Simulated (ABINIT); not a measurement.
# TaAlO4 (Cmmm): G0W0 with ABINIT, start to end

Aim: the G0W0 gap of TaAlO4 (Cmmm) on LDA, step by step.

Calculated with ABINIT 10.8.3; LDA and many-body steps on it, plane waves.

This is a report of a sequence of runs, with most program output left out.

### 1. Set-up

The structure is orthorhombic, space group Cmmm (No. 65). Conventional cell: a = 6.449 Å, b = 6.560 Å, c = 3.014 Å, α = 90.00°, β = 90.00°, γ = 90.00°. Ta has 6 O at 1.99 to 2.00 Å nearest. Al has 6 O at 1.95 to 1.96 Å nearest. Nearest to O lie 2 Al at 1.95 Å and 1 Ta at 1.99 Å. Nearest to O lie 1 Al at 1.96 Å and 2 Ta at 2.00 Å. Farther neighbours and most contacts between anions are not listed.

Coordinates:

```cif
data_structure
_symmetry_space_group_name_H-M 'P 1'
_symmetry_Int_Tables_number 1
_cell_length_a 4.5994
_cell_length_b 4.5994
_cell_length_c 3.0139
_cell_angle_alpha 90.000
_cell_angle_beta 90.000
_cell_angle_gamma 90.980
_cell_volume 63.75
loop_
_atom_site_label
_atom_site_type_symbol
_atom_site_fract_x
_atom_site_fract_y
_atom_site_fract_z
_atom_site_occupancy
Ta1 Ta 0.00000 0.00000 0.00000 1
Al2 Al 0.50000 0.50000 0.50000 1
O3 O 0.69180 0.69180 0.00000 1
O4 O 0.79844 0.20156 0.50000 1
O5 O 0.20156 0.79844 0.50000 1
O6 O 0.30820 0.30820 0.00000 1
```

The cell and positions are those that the Materials Project relaxed with its own functionals (PBE, PBE+U or r2SCAN), kept fixed. Spin-orbit coupling is left out unless a step names it.

### 2. Ground state

This step: ABINIT 10.8.3; DFT, LDA, plane waves, norm-conserving pseudopotentials.

The ground-state density comes first.

run.abi reads:

```
acell 3*1.0 Angstrom
rprim 
  3.224356000000 -3.279989000000 0.000000000000
  3.224356000000 3.279989000000 0.000000000000
  0.000000000000 0.000000000000 3.013948000000
ntypat 3
znucl 73 13 8
natom 6
typat 1 2 3 3 3 3
xred 
  0.000000000000 0.000000000000 0.000000000000
  0.500000000000 0.500000000000 0.500000000000
  0.691802000000 0.691802000000 0.000000000000
  0.798437000000 0.201563000000 0.500000000000
  0.201563000000 0.798437000000 0.500000000000
  0.308198000000 0.308198000000 0.000000000000
pp_dirpath "pseudos"
pseudos "Ta.upf, Al.upf, O.upf"
ecut 36
ngkpt 4 4 6
nshiftk 1
shiftk 0 0 0
kptopt 1
chksymbreak 0
nband 27
occopt 1
tolvrs 1e-10
nstep 60
prtwf 0
optforces 0
optstress 0
indata_prefix "in"
outdata_prefix "out"
tmpdata_prefix "tmp"
```

Run with:

```bash
OMP_NUM_THREADS=1 mpirun -n 8 abinit run.abi > log
```

Elapsed: 26 s, on 8 MPI ranks of Arm Neoverse V1, shared host; peak memory 0.61 GiB.

This step gave:

```
total energy               : -3643.6137 eV
gap                        : 1.715 eV
k of the valence top       : 0, 0, 0
k of the conduction bottom : 0, 0, 0
least direct gap           : 1.715 eV
```

The gap is direct, at Γ.

### 3. Bands along the symmetry lines

The cheap functional maps the bands first; the places of the edges decide which points the dearer methods must see.

run.abi reads:

```
acell 3*1.0 Angstrom
rprim 
  3.224356000000 -3.279989000000 0.000000000000
  3.224356000000 3.279989000000 0.000000000000
  0.000000000000 0.000000000000 3.013948000000
ntypat 3
znucl 73 13 8
natom 6
typat 1 2 3 3 3 3
xred 
  0.000000000000 0.000000000000 0.000000000000
  0.500000000000 0.500000000000 0.500000000000
  0.691802000000 0.691802000000 0.000000000000
  0.798437000000 0.201563000000 0.500000000000
  0.201563000000 0.798437000000 0.500000000000
  0.308198000000 0.308198000000 0.000000000000
pp_dirpath "pseudos"
pseudos "Ta.upf, Al.upf, O.upf"
ecut 36
iscf -2
irdden 1
kptopt 0
nkpt 92
kpt 
  0.00000000 0.00000000 0.00000000
  -0.06250000 0.06250000 0.00000000
  -0.12500000 0.12500000 0.00000000
  -0.18750000 0.18750000 0.00000000
  -0.25000000 0.25000000 0.00000000
  -0.31250000 0.31250000 0.00000000
  -0.37500000 0.37500000 0.00000000
  -0.43750000 0.43750000 0.00000000
  -0.50000000 0.50000000 0.00000000
  -0.49894891 0.50105109 0.00000000
  -0.49789781 0.50210219 0.00000000
  -0.49684672 0.50315328 0.00000000
  -0.49579562 0.50420438 0.00000000
  -0.49474453 0.50525547 0.00000000
  -0.49369344 0.50630656 0.00000000
  -0.49264234 0.50735766 0.00000000
  -0.49159125 0.50840875 0.00000000
  0.49159125 0.49159125 0.00000000
  0.43014234 0.43014234 0.00000000
  0.36869344 0.36869344 0.00000000
  0.30724453 0.30724453 0.00000000
  0.24579562 0.24579562 0.00000000
  0.18434672 0.18434672 0.00000000
  0.12289781 0.12289781 0.00000000
  0.06144891 0.06144891 0.00000000
  0.00000000 0.00000000 0.00000000
  0.00000000 0.00000000 0.06250000
  0.00000000 0.00000000 0.12500000
  0.00000000 0.00000000 0.18750000
  0.00000000 0.00000000 0.25000000
  0.00000000 0.00000000 0.31250000
  0.00000000 0.00000000 0.37500000
  0.00000000 0.00000000 0.43750000
  0.00000000 0.00000000 0.50000000
  0.06144891 0.06144891 0.50000000
  0.12289781 0.12289781 0.50000000
  0.18434672 0.18434672 0.50000000
  0.24579562 0.24579562 0.50000000
  0.30724453 0.30724453 0.50000000
  0.36869344 0.36869344 0.50000000
  0.43014234 0.43014234 0.50000000
  0.49159125 0.49159125 0.50000000
  -0.49159125 0.50840875 0.50000000
  -0.49264234 0.50735766 0.50000000
  -0.49369344 0.50630656 0.50000000
  -0.49474453 0.50525547 0.50000000
  -0.49579562 0.50420438 0.50000000
  -0.49684672 0.50315328 0.50000000
  -0.49789781 0.50210219 0.50000000
  -0.49894891 0.50105109 0.50000000
  -0.50000000 0.50000000 0.50000000
  -0.50000000 0.50000000 0.43750000
  -0.50000000 0.50000000 0.37500000
  -0.50000000 0.50000000 0.31250000
  -0.50000000 0.50000000 0.25000000
  -0.50000000 0.50000000 0.18750000
  -0.50000000 0.50000000 0.12500000
  -0.50000000 0.50000000 0.06250000
  -0.50000000 0.50000000 0.00000000
  0.00000000 0.00000000 0.00000000
  0.00000000 0.06250000 0.00000000
  0.00000000 0.12500000 0.00000000
  0.00000000 0.18750000 0.00000000
  0.00000000 0.25000000 0.00000000
  0.00000000 0.31250000 0.00000000
  0.00000000 0.37500000 0.00000000
  0.00000000 0.43750000 0.00000000
  0.00000000 0.50000000 0.00000000
  0.00000000 0.50000000 0.06250000
  0.00000000 0.50000000 0.12500000
  0.00000000 0.50000000 0.18750000
  0.00000000 0.50000000 0.25000000
  0.00000000 0.50000000 0.31250000
  0.00000000 0.50000000 0.37500000
  0.00000000 0.50000000 0.43750000
  0.00000000 0.50000000 0.50000000
  0.00000000 0.43750000 0.50000000
  0.00000000 0.37500000 0.50000000
  0.00000000 0.31250000 0.50000000
  0.00000000 0.25000000 0.50000000
  0.00000000 0.18750000 0.50000000
  0.00000000 0.12500000 0.50000000
  0.00000000 0.06250000 0.50000000
  0.00000000 0.00000000 0.50000000
  -0.06250000 0.06250000 0.50000000
  -0.12500000 0.12500000 0.50000000
  -0.18750000 0.18750000 0.50000000
  -0.25000000 0.25000000 0.50000000
  -0.31250000 0.31250000 0.50000000
  -0.37500000 0.37500000 0.50000000
  -0.43750000 0.43750000 0.50000000
  -0.50000000 0.50000000 0.50000000
istwfk *1
nband 27
nbdbuf 2
tolwfr 1e-08
nstep 40
prtwf 0
prtvol 0
indata_prefix "in"
outdata_prefix "out"
tmpdata_prefix "tmp"
```

It took 40 s on 8 MPI ranks; peak memory 0.66 GiB; 5.4 min of CPU time.

This step gave:

```
gap                        : 1.715 eV
k of the valence top       : 0, 0, 0
k of the conduction bottom : 0, 0, 0
least direct gap           : 1.715 eV
```

The gap is 1.715 eV, as in the run before at this level.

Electronic bands along the path, in eV, zero at the top of the highest filled band:

```tsv
point	band 17	band 18	band 19	band 20	band 21	band 22	band 23	band 24
Γ	-1.27	-0.54	-0.52	0.00	1.72	4.02	4.75	5.54
halfway	-1.83	-1.62	-0.80	-0.50	2.04	4.05	4.91	6.86
Y	-1.71	-1.41	-1.21	-1.07	2.04	4.09	5.10	6.41
halfway	-1.71	-1.41	-1.21	-1.07	2.04	4.09	5.10	6.42
C0	-1.71	-1.42	-1.20	-1.07	2.04	4.09	5.10	6.42
jump to Σ0	-1.71	-1.42	-1.20	-1.07	2.04	4.09	5.10	6.42
halfway	-1.85	-1.45	-1.00	-0.47	1.90	3.87	4.75	6.58
Γ	-1.27	-0.54	-0.52	0.00	1.72	4.02	4.75	5.54
halfway	-2.32	-1.02	-0.80	-0.66	3.21	4.18	4.30	7.53
Z	-2.60	-2.54	-1.04	-0.92	4.04	4.32	4.38	8.06
halfway	-2.12	-1.94	-1.57	-0.84	3.43	3.70	4.40	8.42
A0	-1.31	-1.27	-1.00	-0.65	3.31	3.45	4.46	8.11
jump to E0	-1.31	-1.27	-1.00	-0.65	3.31	3.45	4.46	8.11
halfway	-1.31	-1.27	-1.00	-0.65	3.31	3.45	4.46	8.11
T	-1.31	-1.27	-1.00	-0.65	3.31	3.45	4.46	8.11
halfway	-1.64	-1.46	-1.11	-0.94	3.33	3.56	4.24	7.65
Y	-1.71	-1.41	-1.21	-1.07	2.04	4.09	5.10	6.41
jump to Γ	-1.27	-0.54	-0.52	0.00	1.72	4.02	4.75	5.54
halfway	-1.48	-1.42	-0.76	-0.26	1.89	3.94	4.68	6.34
S	-2.19	-1.50	-0.86	-0.71	2.05	3.84	4.59	7.56
halfway	-2.35	-1.69	-0.90	-0.87	3.30	3.69	4.07	7.55
R	-2.09	-2.03	-1.60	-0.86	3.31	3.53	4.46	8.38
halfway	-2.14	-2.13	-1.76	-1.04	3.70	3.98	4.39	8.44
Z	-2.60	-2.54	-1.04	-0.92	4.04	4.32	4.38	8.06
halfway	-1.99	-1.65	-1.13	-1.02	3.65	3.85	4.43	8.20
T	-1.31	-1.27	-1.00	-0.65	3.31	3.45	4.46	8.11
```

### 4. Empty states on the mesh, 2×2×4 mesh, 68 bands

The sums over transitions need many empty states on a uniform mesh; this step solves for them.

run.abi reads:

```
acell 3*1.0 Angstrom
rprim 
  3.224356000000 -3.279989000000 0.000000000000
  3.224356000000 3.279989000000 0.000000000000
  0.000000000000 0.000000000000 3.013948000000
ntypat 3
znucl 73 13 8
natom 6
typat 1 2 3 3 3 3
xred 
  0.000000000000 0.000000000000 0.000000000000
  0.500000000000 0.500000000000 0.500000000000
  0.691802000000 0.691802000000 0.000000000000
  0.798437000000 0.201563000000 0.500000000000
  0.201563000000 0.798437000000 0.500000000000
  0.308198000000 0.308198000000 0.000000000000
pp_dirpath "pseudos"
pseudos "Ta.upf, Al.upf, O.upf"
ecut 36
ngkpt 2 2 4
nshiftk 1
shiftk 0 0 0
kptopt 1
chksymbreak 0
iscf -2
irdden 1
istwfk *1
nband 68
nbdbuf 6
tolwfr 1e-09
nstep 60
prtvol 0
indata_prefix "in"
outdata_prefix "out"
tmpdata_prefix "tmp"
```

It took 19 s on 8 MPI ranks; peak memory 0.53 GiB.

This step gave:

```
gap                                                           : 1.715 eV
k of the valence top                                          : 0, 0, 0
k of the conduction bottom                                    : 0, 0, 0
least direct gap                                              : 1.715 eV
k points computed                                             : 9
lowest point of the top converged band, above the valence top : 36.19 eV
```

On this mesh the gap is 1.715 eV.

### 5. Screening, 2×2×4 mesh, 62 bands, screening to 106.1 eV

The RPA dielectric matrix is built and inverted for each q.

This step: RPA screening on LDA, plane waves, norm-conserving pseudopotentials.

run.abi: that of step 4 with these lines changed.

```diff
@@ -24,10 +24,11 @@
 chksymbreak 0
-iscf -2
-irdden 1
 istwfk *1
-nband 68
-nbdbuf 6
-tolwfr 1e-09
-nstep 60
-prtvol 0
+occopt 1
+irdwfk 1
+optdriver 3
+nband 62
+ecuteps 3.9
+inclvkb 2
+awtr 1
+symchi 1
 indata_prefix "in"
```

Wall time 14 s (8 MPI ranks); peak memory 1.4 GiB; 1.9 min of CPU time.

Numbers from this step:

```yaml
eps_infinity_with_local_fields_on_this_mesh_along_the_program_s_q_direction: 5.472
the_same_without_local_fields: 5.856
plasma_frequency: 29.41 eV
plane_waves_in_the_screening_matrix: 161
```

Local fields lower ε∞ by 7 %. On a Γ-centred mesh this coarse the value itself is usually too large, while a short band sum pulls it down.

### 6. Self-energy, 2×2×4 mesh, 62 bands, screening to 106.1 eV

The self-energy is evaluated for the states that the input lists, and the levels follow from it, in one-shot runs by the linearised quasiparticle equation.

This step: G0W0 on LDA, plane waves, norm-conserving pseudopotentials.

run.abi: that of step 5 with these lines changed.

```diff
@@ -27,8 +27,15 @@
 irdwfk 1
-optdriver 3
+optdriver 4
 nband 62
+gwcalctyp 0
+ecutsigx 36
+symsigma 1
+nkptgw 1
+kptgw 
+  0.0000000000 0.0000000000 0.0000000000
+bdgw 
+  19 22
 ecuteps 3.9
-inclvkb 2
-awtr 1
-symchi 1
+irdscr 1
+ppmodel 1
 indata_prefix "in"
```

Elapsed: 3.8 s, on 8 MPI ranks; peak memory 0.75 GiB.

This step gave:

```yaml
g0w0_gap_on_the_points_computed: 3.640 eV
starting_gap_on_the_mesh: 1.715 eV
k_of_the_valence_top: 0, 0, 0
k_of_the_conduction_bottom: 0, 0, 0
z_at_the_valence_top: 0.784
z_at_the_conduction_bottom: 0.828
least_direct_g0w0_gap_on_the_computed_points: 3.640 eV
```

The gap on the mesh goes from 1.72 eV to 3.64 eV, a correction of +1.92 eV.

Limits: finite bands, cutoff and mesh; no spin-orbit coupling; coarse k mesh. v1 is the top filled band, c1 the lowest empty one. The levels before and after the correction (eV, zero at the valence-band top of each column):

```tsv
	conduction bottom	valence top
Kohn-Sham	1.72	0.00
G0W0	3.64	0.00
```

```tsv
	level	energy (eV)
Kohn-Sham	Γ v2	-0.516
Kohn-Sham	Γ v1	0.000
Kohn-Sham	Γ c1	1.715
Kohn-Sham	Γ c2	4.018
G0W0	Γ v2	-0.610
G0W0	Γ v1	0.000
G0W0	Γ c1	3.640
G0W0	Γ c2	6.226
```

### 7. Where the time went

Times are wall times on 8 MPI ranks of Arm Neoverse V1, shared host, good to a factor of about two.

```tsv
step	time	share	memory (GiB)
ground state	26 s	25 %	0.61
bands along the symmetry lines	40 s	39 %	0.66
empty states on the mesh	19 s	18 %	0.53
screening	14 s	14 %	1.4
self-energy	3.8 s	4 %	0.75
```

### 8. Summary of results

```json
{"LDA gap": "1.72 eV, direct", "G0W0 gap on the mesh": "3.64 eV", "GW settings": "2×2×4 mesh, 62 bands, screening to 106.1 eV, Godby-Needs plasmon pole", "known limits": "not at the basis limit; no spin-orbit coupling; coarse k mesh"}
```

**Reading.** G0W0 moves the gap on the mesh from 1.72 eV to 3.64 eV (+1.92 eV), with Z of 0.78 and 0.83 at the edges. Local fields lower the RPA ε∞ on this mesh from 5.86 to 5.47; a Γ-centred mesh this coarse tends to raise both, most where the direct gap is narrow, while a short band sum lowers them. Only 1 of the mesh's irreducible points was corrected, so a valley elsewhere could overtake. The dearest step here is «bands along the symmetry lines». Bands and cutoff are finite, so the gap is not at the basis limit. The miss can reach some tenths of an eV and take either sign; the mesh is an error of its own. In the G0W0 run levels were corrected at 1 k point alone, so a gap called «on the mesh» is the least over those, and an edge elsewhere would be missed. The 2×2×4 mesh is coarse for this cell, which bears on the long-range parts of exchange and screening. The many-body steps are scalar-relativistic: spin-orbit coupling is not in them.

[Paths, hosts, dates, memory and timing lines, banners, echoed tables and standing remarks are left out of the program output.]

[Logs are printed without paths, hosts, clocks, repeated set-up lines and the standing remarks that a program may print on its own settings, such as how far it seeks lower states.]

[Runs of the session that timed out or met a known fault of the program may be left out.]

[Hosts, paths, dates, database ids (printed as entryN), source tags and the programs' standing remarks are cut or masked in the printed files.]

[G0W0 gaps are taken among the corrected bands and points alone; a level outside them can change the order at an edge.]

[Where the unnamed code stands beside ABINIT at settings called matched, ABINIT's density can come from a denser mesh and the files from another edition; pairs whose starting gaps differed by over 0.03 eV were left out, so agreement reads better than it is.]
